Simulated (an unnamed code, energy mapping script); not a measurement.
# LaCrSb3: exchange couplings from total energies, part 2 of 2

How strongly do the moments of LaCrSb3 couple under PBEsol? The plan is to run several orders and fit a Heisenberg model.

PBEsol; plane waves, collinear spin, no spin–orbit coupling.

So far. Step 6 (Run 5 (uncompensated +++−; cell A, 20 atoms)): The run ends ferrimagnetic, 47.35 meV a magnetic atom above the parallel order of its cell (energies taken at zero occupation width, not the printed F). Step 7 (Run 6 (parallel; cell B, 40 atoms)): The run ends ferromagnetic. For each magnetic atom its energy differs from the parallel run of the first cell by 1.58 meV, an error that one common reference would have brought in.

In doubt: warnings of the run leave room for a lower electronic state (steps 8, 9), so energies may not be the lowest and differences between runs may mislead.

## (8) Order 7: compensated ++−−+−+−, cell B of 40 atoms

This order reverses 1 of the 2 neighbours at 3.16 Å, 1 of the 2 neighbours at 3.94 Å and 3 of the 4 neighbours at 5.05 Å, counted for an average magnetic atom.

Contents of input.yaml:

```yaml
crystal:
  lattice:
    - [0.0, 0.0, -6.32443647]
    - [0.0, -12.4377344, 0.0]
    - [-13.38310124, 0.0, 0.0]
  atoms:
    - { symbol: La, position: [0.75, 0.24794873, 0.31051765] }
    - { symbol: La, position: [0.75, 0.74794873, 0.31051765] }
    - { symbol: La, position: [0.25, 0.25205127, 0.68948235] }
    - { symbol: La, position: [0.25, 0.75205127, 0.68948235] }
    - { symbol: La, position: [0.25, 0.00205127, 0.31051765] }
    - { symbol: La, position: [0.25, 0.50205127, 0.31051765] }
    - { symbol: La, position: [0.75, 0.49794873, 0.68948235] }
    - { symbol: La, position: [0.75, 0.99794873, 0.68948235] }
    - { symbol: Cr, position: [0.5, 0.125, 0.90956534], spin: 2.5 }
    - { symbol: Cr, position: [0.5, 0.625, 0.90956534], spin: 2.5 }
    - { symbol: Cr, position: [0.0, 0.375, 0.09043466], spin: -2.5 }
    - { symbol: Cr, position: [0.0, 0.875, 0.09043466], spin: -2.5 }
    - { symbol: Cr, position: [0.5, 0.375, 0.09043466], spin: 2.5 }
    - { symbol: Cr, position: [0.5, 0.875, 0.09043466], spin: -2.5 }
    - { symbol: Cr, position: [0.0, 0.125, 0.90956534], spin: 2.5 }
    - { symbol: Cr, position: [0.0, 0.625, 0.90956534], spin: -2.5 }
    - { symbol: Sb, position: [0.75, 0.19686863, 0.06326612] }
    - { symbol: Sb, position: [0.75, 0.69686863, 0.06326612] }
    - { symbol: Sb, position: [0.25, 0.30313137, 0.93673388] }
    - { symbol: Sb, position: [0.25, 0.80313137, 0.93673388] }
    - { symbol: Sb, position: [0.25, 0.05313137, 0.06326612] }
    - { symbol: Sb, position: [0.25, 0.55313137, 0.06326612] }
    - { symbol: Sb, position: [0.75, 0.44686863, 0.93673388] }
    - { symbol: Sb, position: [0.75, 0.94686863, 0.93673388] }
    - { symbol: Sb, position: [0.75, 0.000102567, 0.21691123] }
    - { symbol: Sb, position: [0.75, 0.500102568, 0.21691123] }
    - { symbol: Sb, position: [0.25, 0.499897432, 0.78308877] }
    - { symbol: Sb, position: [0.25, 0.999897432, 0.78308877] }
    - { symbol: Sb, position: [0.25, 0.249897433, 0.21691123] }
    - { symbol: Sb, position: [0.25, 0.749897433, 0.21691123] }
    - { symbol: Sb, position: [0.75, 0.250102568, 0.78308877] }
    - { symbol: Sb, position: [0.75, 0.750102568, 0.78308877] }
    - { symbol: Sb, position: [0.5, 0.125, 0.50145158] }
    - { symbol: Sb, position: [0.5, 0.625, 0.50145158] }
    - { symbol: Sb, position: [0.0, 0.375, 0.49854842] }
    - { symbol: Sb, position: [0.0, 0.875, 0.49854842] }
    - { symbol: Sb, position: [0.5, 0.375, 0.49854842] }
    - { symbol: Sb, position: [0.5, 0.875, 0.49854842] }
    - { symbol: Sb, position: [0.0, 0.125, 0.50145158] }
    - { symbol: Sb, position: [0.0, 0.625, 0.50145158] }
magnetization:
  spin_polarized: true
kpoints:
  mp_grid: { grid: [7, 4, 4] }
hamiltonian:
  xc: pbesol
scf:
  occupations: { method: fermi_dirac, width: 0.1 }
output:
  eigenvalues: true
```

Run with:

```console
> dft run input.yaml --threads 8 --pin off --max-ram 61440MiB --backend cuda --events-out ev --progress --plain --runs-dir out
```

Numbers of over 12 decimals in the logs are rounded to 6 here.

What it wrote:

```text
[...]
Crystal: 40 atoms, lattice volume = 1052.737 Å³
Basis set: ecut = 420 eV, 20565 PW (Γ)
Bands: 348, of which v1, the nominal top of the filled ones, is band 280 counted from 1 (279 counted from 0)
Symmetry: 1 space group operations
[...]
k-points: 58 of 112 (time reversal used)
[...]
Starting moments: Σ|m| = 20 μB on 8 of 40 sites
[...]
SCF iter  21: F=-229896.855865 eV  HF=-229896.855865 eV  |F-HF|=8.47e-9  |Δ(HF+E_count)|=   5.56e-9  Δρ=4.03e-7 (↑3.23e-7 ↓4.03e-7)  dr2=9.43e-9  dr2_m=1.22e-10  M=-0.000 μB ∫|m|=24.996 μB  ethr=1.54e-11  ⟨swp⟩=14.2  Hψ=227119  notcnv=0
SCF 1 converged in 21 iterations: F = -229896.855865 eV  dr2 = 9.43e-9
[...]
SCF converged after 21 iterations
[...]
```

Run time: 3.3 min. Hardware: 1 × NVIDIA GB200 with 8 threads of Arm Neoverse V2, shared host; peak memory 43 GiB.

The run ends antiferromagnetic, 72.32 meV a magnetic atom above the parallel order of its cell (energies taken at zero occupation width, not the printed F).

## (9) Run 8 (compensated +++−+−−−; cell B, 40 atoms)

This order reverses 1 of the 2 neighbours at 3.16 Å, 1 of the 2 neighbours at 3.94 Å and 2 of the 4 neighbours at 5.05 Å, counted for an average magnetic atom.

input.yaml: that of step 8 with these lines changed.

```diff
@@ -16,3 +16,3 @@
     - { symbol: Cr, position: [0.5, 0.625, 0.90956534], spin: 2.5 }
-    - { symbol: Cr, position: [0.0, 0.375, 0.09043466], spin: -2.5 }
+    - { symbol: Cr, position: [0.0, 0.375, 0.09043466], spin: 2.5 }
     - { symbol: Cr, position: [0.0, 0.875, 0.09043466], spin: -2.5 }
@@ -20,3 +20,3 @@
     - { symbol: Cr, position: [0.5, 0.875, 0.09043466], spin: -2.5 }
-    - { symbol: Cr, position: [0.0, 0.125, 0.90956534], spin: 2.5 }
+    - { symbol: Cr, position: [0.0, 0.125, 0.90956534], spin: -2.5 }
     - { symbol: Cr, position: [0.0, 0.625, 0.90956534], spin: -2.5 }
```

What it wrote:

```text
[...]
Crystal: 40 atoms, lattice volume = 1052.737 Å³
Basis set: ecut = 420 eV, 20565 PW (Γ)
Bands: 348, of which v1, the nominal top of the filled ones, is band 280 counted from 1 (279 counted from 0)
Symmetry: 2 space group operations
[...]
k-points: 45 of 112 (time reversal used)
[...]
Starting moments: Σ|m| = 20 μB on 8 of 40 sites
[...]
SCF iter   1: F=—  HF=-229799.465253 eV  |F-HF|=—  |Δ(HF+E_count)|=         —  Δρ=1.52e-1 (↑1.52e-1 ↓1.52e-1)  dr2=3.40e3  dr2_m=2.52e1  M=-0.000 μB ∫|m|=6.194 μB  β_m=0.30  ethr=3.10e-3  ⟨swp⟩=6.7  Hψ=116220  notcnv=0
[...]
SCF iter   5: F=—  HF=-229897.959324 eV  |F-HF|=—  |Δ(HF+E_count)|=   5.72e-1  Δρ=6.97e-3 (↑6.97e-3 ↓6.97e-3)  dr2=7.02e0  dr2_m=7.81e-2  M=-0.000 μB ∫|m|=25.750 μB  β_m=0.65  ethr=3.10e-3  ⟨swp⟩=11.7  Hψ=100635  notcnv=0  defer=389
[...]
SCF 1 converged in 20 iterations: F = -229897.105059 eV  dr2 = 2.13e-8
[...]
SCF converged after 20 iterations
[...]
```

Run time: 68 s. Hardware: 1 × NVIDIA GB200 with 8 threads; peak memory 2.5 GiB.

The run ends antiferromagnetic, 35.46 meV a magnetic atom above the parallel order of its cell (energies taken at zero occupation width, not the printed F).

## (10) The fit

Each energy difference is a sum of couplings weighted by the pairs that the order reverses. A few near shells are fitted to the differences by least squares. Energies are those extrapolated to zero occupation width, not the free energies F.

The orders side by side; each is measured from the parallel order in the same cell and on the same mesh:

```
                         order  atoms  energy (meV a magnetic atom)  moments (μB)  moments kept as typed  opposed neighbours at 3.16, 3.94, 5.05 Å
            parallel in cell A     20                          0.00          2.67                    yes                                   0, 0, 0
    compensated ++−− in cell A     20                         31.19          2.65                    yes                                   2, 2, 0
    compensated +−−+ in cell A     20                        147.85          2.48                    yes                                   0, 2, 4
    compensated +−+− in cell A     20                         21.75          2.67                    yes                                   2, 0, 4
  uncompensated +++− in cell A     20                         47.35  2.56 to 2.75                    yes                                   1, 1, 2
            parallel in cell B     40                          0.00          2.67                    yes                                   0, 0, 0
compensated ++−−+−+− in cell B     40                         72.32  2.53 to 2.74                    yes                                   1, 1, 3
compensated +++−+−−− in cell B     40                         35.46  2.67 to 2.73                    yes                                   1, 1, 2
```

The Heisenberg fit (each pair counts twice, positive J is ferromagnetic):

```
 pair  distance (Å)  neighbours  J (meV)
Cr–Cr          3.16           2    -2.12
Cr–Cr          3.94           2     19.6
Cr–Cr          5.05           4     8.61
Cr–Cr          6.22           2     2.68
Cr–Cr          6.98           4    -4.91
```

These orders cannot tell some unfitted shells from fitted ones: the value at 3.16 Å holds J(3.16) + J(9.49), the value at 3.94 Å holds J(3.94) + 2 J(7.45) and the value at 6.22 Å holds J(6.22) + 2 J(8.87); other unfitted shells add to the values wholly or in part. No temperature is drawn.

The script's first fit left out a shell that the energies need; these couplings were computed anew from the same energies.

## (11) Results

```
lowest order tried                                              : parallel
largest fitted value (a combination of shells), Cr–Cr at 3.94 Å : 19.6 meV
```

In words: Of the orders tried, LaCrSb3 prefers parallel moments under PBEsol. How the layers stack magnetically is not fixed by these couplings. The largest fitted value is 20 meV, at 3.94 Å. It is a combination of shells that these orders cannot split, so neither its size nor its sign can be laid on that pair alone. The orders also reverse pairs at 7.45 Å, which are not fitted, so the fitted values hold their part too. No fitted order reverses the pairs at 6.32 Å, so their coupling is unknown and is set to zero in the model. The 6 differences hold only 5 independent equations for a pair model, so the fit of 5 couplings has none to spare and its small miss tests the pair form alone. In the fitted orders moments change by up to 7.2 % against the parallel run of the same cell, so the mapping is rough. Every order is gapless on its mesh at this level. In a metal exchange reaches farther, and a short model of fixed moments is less apt. With a near shell that the orders cannot separate, no temperature is given.

[Logs and program files are shortened in this print: banners, set-up blocks, solver, clock and traceback lines can be left out without a mark of their own.]

[Logs are printed without paths, hosts, clocks, repeated set-up lines and the standing remarks that a program may print on its own settings, such as how far it seeks lower states.]

[Hosts, paths, dates, database ids (printed as entryN), source tags and the programs' standing remarks are cut or masked in the printed files.]

[Where a cell is said to come from a database of computed structures, the database is the Materials Project.]
